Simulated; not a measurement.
# Band gap of BaTiO3 (Pm-3m) from density functionals to GW, part 2 of 3

Aim: the gap of BaTiO3 (Pm-3m) at several levels of theory on one structure, with the time that each takes.

Density functionals, hybrids and G0W0, plane waves, PAW. Known limits of the many-body steps: finite bands, screening cutoff and k mesh; no spin-orbit coupling in G0W0.

So far. Step 5 (PBE+SOC on the 6×6×6 mesh): Over mesh and listed points the gap is 1.793 eV, from k = (0.500, 0.500, 0.500) to k = Γ. The least direct gap found is 1.854 eV, at k = Γ. PBE+SOC against PBE: 1.793 − 1.809 = −0.016 eV, with the same mesh, set of files (read in its fully relativistic form for the spin-orbit run) and cutoff, and both edges at the same k points.

In doubt: masses and optical values from hybrid runs of this build are listed as unsure (step 11), which bears on the screening that GW takes from such a start.

**7. HSE06 on the 4×4×4 mesh**

HSE06 mixes in a quarter of exact exchange at short range.

This step: DFT, HSE06, plane waves, PAW.

File input.yaml:

```yaml
crystal:
  lattice:
    - [4.006, 0.0, 0.0]
    - [0.0, 4.006, 0.0]
    - [0.0, 0.0, 4.006]
  atoms:
    - { symbol: Ba, position: [0.5, 0.5, 0.5] }
    - { symbol: Ti, position: [0.0, 0.0, 0.0] }
    - { symbol: O, position: [0.5, 0.0, 0.0] }
    - { symbol: O, position: [0.0, 0.5, 0.0] }
    - { symbol: O, position: [0.0, 0.0, 0.5] }
kpoints:
  mp_grid: { grid: [4, 4, 4] }
  band_path:
    path: [[0.0, 0.0, 0.0], [0.0, 0.5, 0.0], [0.5, 0.5, 0.0], [0.5, 0.5, 0.5]]
    npoints: 1
hamiltonian:
  xc: hse06
  pseudopotentials: { kind: paw, paw: { folder: "./paw" } }
scf:
  occupations: { method: fixed }
  n_extra_bands: 5
output:
  eigenvalues: true
```

Run with:

```console
$ dft run input.yaml --threads 3 --pin off --max-ram 92160MiB --backend cuda --events-out ev --progress --plain --runs-dir out --devices 1 --max-vram 13GiB
```

Numbers of over 12 decimals in the logs are rounded to 6 here.

The program printed:

```text
[...]
GPUs: using 1 of 1 available (devices: 1).
[...]
davidson cushion auto → on  (no smearing: the cushion is to keep the highest requested band from converging to the state above it; pin scf.eigensolver.cushion to override)
[...]
GPU FFT provider: cuFFT
GPU libraries: cuBLAS 13.8.2, cuFFT 12.4.0, cuSOLVER 12.3.4
Crystal: 5 atoms, lattice volume = 64.288 Å³
Basis set: ecut = 420 eV, 1237 PW (Γ)
[...]
Fermi energy:    9.213253 eV
[...]
--- Band table (eV; the first three rows and the last of 10) ---
  k-point 0: bands = [... 16 lower, 8.0289, 9.1268, 9.1268, 9.1268, 12.3988, 12.3988, 12.3988, 14.4954, ... 1 higher]
  k-point 1: bands = [... 16 lower, 7.6269, 7.9502, 8.7720, 8.7720, 12.4695, 13.4095, 13.4095, 14.4995, ... 1 higher]
  k-point 2: bands = [... 16 lower, 7.3088, 7.3088, 8.4928, 8.4928, 12.5432, 14.2916, 14.2916, 14.5030, ... 1 higher]
  k-point 9: bands = [... 16 lower, 6.7392, 9.2133, 9.2133, 9.2133, 15.0911, 15.0911, 15.0911, 17.6284, ... 1 higher]
[key lines of the parts left out:]
Free energy (F): -10163.584281 eV
```

Wall time 28 s (1 × NVIDIA H100 80GB HBM3 (shared by 6 runs) with 3 threads of AMD EPYC 7R13 (Zen 3), shared host); peak memory 1.1 GiB; 12 s of CPU time.

Numbers from this step:

```
gap                     : 3.186 eV
valence top at          : R
conduction bottom at    : Γ
least direct gap        : 3.272 eV
exact-exchange fraction : 0.25
```

Over mesh and listed points the gap is 3.186 eV, from k = (0.500, 0.500, 0.500) to k = Γ. The least direct gap found is 3.272 eV, at k = Γ. HSE06 against PBE: 3.186 − 1.809 = +1.377 eV. The runs also differ in mesh (6×6×6 and 4×4×4), so how much of this comes from the functional alone is not known.

**8. PBE0 on the 4×4×4 mesh**

PBE0 mixes in a quarter of exact exchange at all distances.

This step: DFT, PBE0, plane waves, PAW.

input.yaml: that of step 7 with these lines changed.

```diff
@@ -17,3 +17,3 @@
 hamiltonian:
-  xc: hse06
+  xc: pbe0
   pseudopotentials: { kind: paw, paw: { folder: "./paw" } }
```

The program printed:

```text
[...]
GPUs: using 1 of 1 available (devices: 1).
[...]
GPU FFT provider: cuFFT
GPU libraries: cuBLAS 13.8.2, cuFFT 12.4.0, cuSOLVER 12.3.4
Crystal: 5 atoms, lattice volume = 64.288 Å³
Basis set: ecut = 420 eV, 1237 PW (Γ)
Bands: 25, of which v1, the nominal top of the filled ones, is band 20 counted from 1 (19 counted from 0)
Symmetry: 48 space group operations
[...]
k-points: 10 of 64
[...]
Fermi energy:    8.821836 eV
[...]
--- Band table (eV; the first three rows and the last of 10) ---
  k-point 0: bands = [... 16 lower, 7.6476, 8.7507, 8.7507, 8.7507, 12.7518, 12.7518, 12.7518, 14.8561, ... 1 higher]
  k-point 1: bands = [... 16 lower, 7.2310, 7.5533, 8.3917, 8.3917, 12.8233, 13.7809, 13.7809, 14.8605, ... 1 higher]
  k-point 2: bands = [... 16 lower, 6.9046, 6.9046, 8.1115, 8.1115, 12.8978, 14.6770, 14.6770, 14.8644, ... 1 higher]
  k-point 9: bands = [... 16 lower, 6.3389, 8.8218, 8.8218, 8.8218, 15.4817, 15.4817, 15.4817, 17.9967, ... 1 higher]
[key lines of the parts left out:]
Free energy (F): -10163.068072 eV
```

It took 19 s on 1 × NVIDIA H100 80GB HBM3 (shared by 6 runs) with 3 threads; peak memory 1.1 GiB.

Numbers from this step:

```yaml
gap: 3.930 eV
valence_top_at: R
conduction_bottom_at: Γ
least_direct_gap: 4.001 eV
exact_exchange_fraction: 0.25
```

Over mesh and listed points the gap is 3.930 eV, from k = (0.500, 0.500, 0.500) to k = Γ. The least direct gap found is 4.001 eV, at k = Γ. PBE0 against HSE06: 3.930 − 3.186 = +0.744 eV, with the same mesh, files and cutoff, and both edges at the same k points.

**9. DDH-PBE0 on the 4×4×4 mesh**

The input asks for a share of exact exchange of one over the crystal's ε∞, which the program works out first.

This step: DFT, dielectric-dependent PBE0 (fraction 1/eps_inf of PBE), plane waves, PAW.

input.yaml: that of step 8 with these lines changed.

```diff
@@ -11,2 +11,3 @@
     - { symbol: O, position: [0.0, 0.0, 0.5] }
+  host: atoms
 kpoints:
@@ -17,3 +18,6 @@
 hamiltonian:
-  xc: pbe0
+  xc:
+    exchange: pbe
+    correlation: pbe
+    exx: { coeff: inverse_dielectric }
   pseudopotentials: { kind: paw, paw: { folder: "./paw" } }
```

The program printed:

```text
[...]
the fraction of exact exchange is that of a crystal of Ba1Ti1O3
GPUs: using 1 of 1 available (devices: 1).
[...]
a weight of exact exchange comes from the crystal, and the text's number only plans the run
Solving k-mesh 4×4×4 for the fraction of exact exchange
[...]
Fermi energy:    9.403109 eV
[...]
--- Band table (eV; the first three rows and the last of 10) ---
  k-point 0: bands = [... 16 lower, 8.2604, 9.3190, 9.3190, 9.3190, 12.4385, 12.4385, 12.4385, 14.5629, ... 1 higher]
  k-point 1: bands = [... 16 lower, 7.8460, 8.1641, 8.9717, 8.9717, 12.5058, 13.4376, 13.4376, 14.5665, ... 1 higher]
  k-point 2: bands = [... 16 lower, 7.5237, 7.5237, 8.7085, 8.7085, 12.5758, 14.2852, 14.2852, 14.5697, ... 1 higher]
  k-point 9: bands = [... 16 lower, 6.9677, 9.4031, 9.4031, 9.4031, 15.0387, 15.0387, 15.0387, 17.6206, ... 1 higher]
[key lines of the parts left out:]
Free energy (F): -10161.655231 eV
```

It took 37 s on 1 × NVIDIA H100 80GB HBM3 (shared by 6 runs) with 3 threads; peak memory 1.3 GiB; 26 s of CPU time.

Numbers from this step:

- gap: 3.035 eV
- valence top at: R
- conduction bottom at: Γ
- least direct gap: 3.119 eV
- exact-exchange fraction: 0.1495

Over mesh and listed points the gap is 3.035 eV, from k = (0.500, 0.500, 0.500) to k = Γ. The least direct gap found is 3.119 eV, at k = Γ. DDH-PBE0 against PBE0: 3.035 − 3.930 = −0.895 eV, with the same mesh, files and cutoff, and both edges at the same k points.

**10. G0W0@PBE, 4×4×4 mesh, 509 empty bands, screening to 230 eV**

G0W0 replaces the xc potential by a self-energy built once from the orbitals of the start. Levels are corrected in the window of bands that the input names, at points of the mesh.

This step: G0W0 on PBE, plane waves, PAW.

File input.yaml:

```yaml
crystal:
  lattice:
    - [4.006, 0.0, 0.0]
    - [0.0, 4.006, 0.0]
    - [0.0, 0.0, 4.006]
  atoms:
    - { symbol: Ba, position: [0.5, 0.5, 0.5] }
    - { symbol: Ti, position: [0.0, 0.0, 0.0] }
    - { symbol: O, position: [0.5, 0.0, 0.0] }
    - { symbol: O, position: [0.0, 0.5, 0.0] }
    - { symbol: O, position: [0.0, 0.0, 0.5] }
kpoints:
  mp_grid: { grid: [4, 4, 4] }
hamiltonian:
  xc: pbe
  pseudopotentials: { kind: paw, paw: { folder: "./paw" } }
scf:
  occupations: { method: fixed }
gw:
  n_empty_bands: 509
  ecut_chi: 230.0
  qp_bands: [v2, c2]
  qp_kpoints: band_edges
  screening: { model: contour_deformation }
```

The program printed:

```text
GPUs: using 1 of 1 available (devices: 1).
[...]
GPU FFT provider: cuFFT
GPU libraries: cuBLAS 13.8.2, cuFFT 12.4.0, cuSOLVER 12.3.4
Crystal: 5 atoms, lattice volume = 64.288 Å³
Basis set: ecut = 420 eV, 1237 PW (Γ)
Bands: 25, of which v1, the nominal top of the filled ones, is band 20 counted from 1 (19 counted from 0)
Symmetry: 48 space group operations
[...]
k-points: 10 of 64
[...]
1    22     12.9724   -14.1585    -6.6994   -21.7815  0.6995    13.9209    13.8959  root
[...]
9    19     10.2372   -25.8486     4.6000   -20.7734  0.7018     9.7563     9.7620  root
     9    20     10.2372   -25.8486     4.6000   -20.7734  0.7018     9.7563     9.7620  root
     9    21     14.4133   -14.7030    -8.0501   -23.7019  0.6507    15.4019    15.3620  root
     9    22     14.4133   -14.7030    -8.0501   -23.7019  0.6507    15.4019    15.3620  root
[key lines of the parts left out:]
SCF converged after 8 iterations
Free energy (F): -10159.715939 eV
Fermi energy:    10.237247 eV
```

The job ended after 27 s (1 × NVIDIA H100 80GB HBM3 (shared by 6 runs) with 3 threads; peak memory 1.6 GiB; 14 s of CPU time).

Numbers from this step:

* bands summed: 529
* RPA ε∞ on this mesh (eigenvalues): 6.989, 6.989, 6.989
* plane waves in the screening matrix: 485
* G0W0 gap over the corrected points: 3.199 eV
* k of the valence top: -0.5, -0.5, -0.5
* k of the conduction bottom: 0, 0, 0
* starting gap on the mesh: 1.791 eV
* Z at the valence top: 0.7018
* Z at the conduction bottom: 0.7231
* least direct G0W0 gap over the corrected points: 3.323 eV

Over 9 of 10 irreducible mesh points the G0W0 gap is 3.199 eV, from k = (-0.500, -0.500, -0.500) to k = Γ. The PBE gap of this run on the mesh is 1.791 eV. The two states that bound the G0W0 gap lie that far apart at the start, so the correction of the gap is 3.199 − 1.791 = +1.408 eV.

**11. G0W0@HSE06, 4×4×4 mesh, 236 empty bands, screening to 138 eV**

This step: G0W0 on HSE06, plane waves, PAW.

input.yaml: that of step 10 with these lines changed.

```diff
@@ -14,3 +14,3 @@
 hamiltonian:
-  xc: pbe
+  xc: hse06
   pseudopotentials: { kind: paw, paw: { folder: "./paw" } }
@@ -19,4 +19,4 @@
 gw:
-  n_empty_bands: 509
-  ecut_chi: 230.0
+  n_empty_bands: 236
+  ecut_chi: 138
   qp_bands: [v2, c2]
```

The program printed:

```text
GPUs: using 1 of 1 available (devices: 1).
[...]
GPU FFT provider: cuFFT
GPU libraries: cuBLAS 13.8.2, cuFFT 12.4.0, cuSOLVER 12.3.4
Crystal: 5 atoms, lattice volume = 64.288 Å³
Basis set: ecut = 420 eV, 1237 PW (Γ)
Bands: 25, of which v1, the nominal top of the filled ones, is band 20 counted from 1 (19 counted from 0)
Symmetry: 48 space group operations
[...]
k-points: 10 of 64
[...]
1    21     12.4695   -12.1209    -6.1823   -18.8681  0.7673    13.0387    13.0344  root
     1    22     13.4095   -13.3615    -6.1564   -20.1104  0.7511    14.0076    14.0021  root
[...]
9    19      9.2133   -25.9282     4.3767   -21.8877  0.7543     9.5479     9.5494  root
     9    20      9.2133   -25.9282     4.3767   -21.8877  0.7543     9.5479     9.5494  root
     9    21     15.0911   -14.1834    -7.1714   -21.8909  0.7114    15.6339    15.6272  root
     9    22     15.0911   -14.1834    -7.1714   -21.8909  0.7114    15.6339    15.6272  root
[key lines of the parts left out:]
Free energy (F): -10163.584281 eV
Fermi energy:    9.213253 eV
```

Run time: 37 s. Hardware: 1 × NVIDIA H100 80GB HBM3 (shared by 6 runs) with 3 threads; peak memory 1.4 GiB; 22 s of CPU time.

Numbers from this step:

```
bands summed                                    : 256
RPA ε∞ on this mesh (eigenvalues)               : 4.877, 4.877, 4.877
plane waves in the screening matrix             : 251
G0W0 gap over the corrected points              : 3.407 eV
k of the valence top                            : -0.5, -0.5, -0.5
k of the conduction bottom                      : 0, 0, 0
starting gap on the mesh                        : 3.186 eV
Z at the valence top                            : 0.7543
Z at the conduction bottom                      : 0.7698
least direct G0W0 gap over the corrected points : 3.530 eV
```

Over 8 of 10 irreducible mesh points the G0W0 gap is 3.407 eV, from k = (-0.500, -0.500, -0.500) to k = Γ. The HSE06 gap of this run on the mesh is 3.186 eV. The two states that bound the G0W0 gap lie that far apart at the start, so the correction of the gap is 3.407 − 3.186 = +0.221 eV. G0W0@HSE06 against G0W0@PBE with 256 bands (a further run, in the table below): 3.407 − 3.151 = +0.256 eV, with the same mesh, files and cutoffs, and both edges at the same k points.

**12. G0W0@LDA, 4×4×4 mesh, 236 empty bands, screening to 138 eV**

This step: G0W0 on LDA, plane waves, PAW.

input.yaml: that of step 11 with these lines changed.

```diff
@@ -14,3 +14,3 @@
 hamiltonian:
-  xc: hse06
+  xc: lda
   pseudopotentials: { kind: paw, paw: { folder: "./paw" } }
```

The program printed:

```text
[...]
GPUs: using 1 of 1 available (devices: 1).
[...]
GPU FFT provider: cuFFT
GPU libraries: cuBLAS 13.8.2, cuFFT 12.4.0, cuSOLVER 12.3.4
Crystal: 5 atoms, lattice volume = 64.288 Å³
Basis set: ecut = 420 eV, 1237 PW (Γ)
Bands: 25, of which v1, the nominal top of the filled ones, is band 20 counted from 1 (19 counted from 0)
Symmetry: 48 space group operations
[...]
k-points: 10 of 64
[...]
1    22     12.5395   -14.1745    -6.5792   -22.0654  0.7031    13.9087    13.8512  root
[...]
9    19      9.8561   -25.7547     4.7121   -20.8898  0.7053     9.7028     9.7033  root
     9    20      9.8561   -25.7547     4.7121   -20.8898  0.7053     9.7028     9.7033  root
     9    21     14.0133   -14.6990    -7.9830   -23.9769  0.6531    15.3939    15.3081  root
     9    22     14.0133   -14.6990    -7.9830   -23.9769  0.6531    15.3939    15.3081  root
[key lines of the parts left out:]
SCF converged after 8 iterations
Free energy (F): -9904.513108 eV
Fermi energy:    9.856100 eV
```

Elapsed: 17 s, on 1 × NVIDIA H100 80GB HBM3 (shared by 6 runs) with 3 threads; peak memory 1.2 GiB; 9.8 s of CPU time.

This step gave:

| Quantity | Value |
| --- | --- |
| bands summed | 256 |
| RPA ε∞ on this mesh (eigenvalues) | 7.275, 7.275, 7.275 |
| plane waves in the screening matrix | 251 |
| G0W0 gap over the corrected points | 3.217 eV |
| k of the valence top | -0.5, -0.5, -0.5 |
| k of the conduction bottom | 0, 0, 0 |
| starting gap on the mesh | 1.706 eV |
| Z at the valence top | 0.7053 |
| Z at the conduction bottom | 0.7269 |
| least direct G0W0 gap over the corrected points | 3.320 eV |

Over 9 of 10 irreducible mesh points the G0W0 gap is 3.217 eV, from k = (-0.500, -0.500, -0.500) to k = Γ. The LDA gap of this run on the mesh is 1.706 eV. The two states that bound the G0W0 gap lie that far apart at the start, so the correction of the gap is 3.217 − 1.706 = +1.511 eV. G0W0@LDA against G0W0@HSE06 with 256 bands: 3.217 − 3.407 = −0.190 eV, with the same mesh, files and cutoffs, and both edges at the same k points. The program's warnings for this run: pseudo functional mismatch.

[end of part 2 of 3]

[Paths, hosts, dates, memory and timing lines, banners, echoed tables and standing remarks are left out of the program output.]

[Logs are printed without paths, hosts, clocks, repeated set-up lines and the standing remarks that a program may print on its own settings, such as how far it seeks lower states.]

[Runs of the session that timed out or met a known fault of the program may be left out.]

[Cells called generated may have been cut or substituted from an entry of the Crystallography Open Database or the Materials Project.]

[Hosts, paths, dates, database ids (printed as entryN), source tags and the programs' standing remarks are cut or masked in the printed files.]

[Where an RPA ε∞ is given, it is that of the G0W0 mesh and is not shown converged in it. Names of k-points follow the symmetry that the program found, which can be lower than the space group named. Band edges on a path are those of the sampled points; other points can move an edge, and change direct to indirect where valleys lie close.]

[Hybrid gaps are those of their k-mesh and are not shown converged in it.]
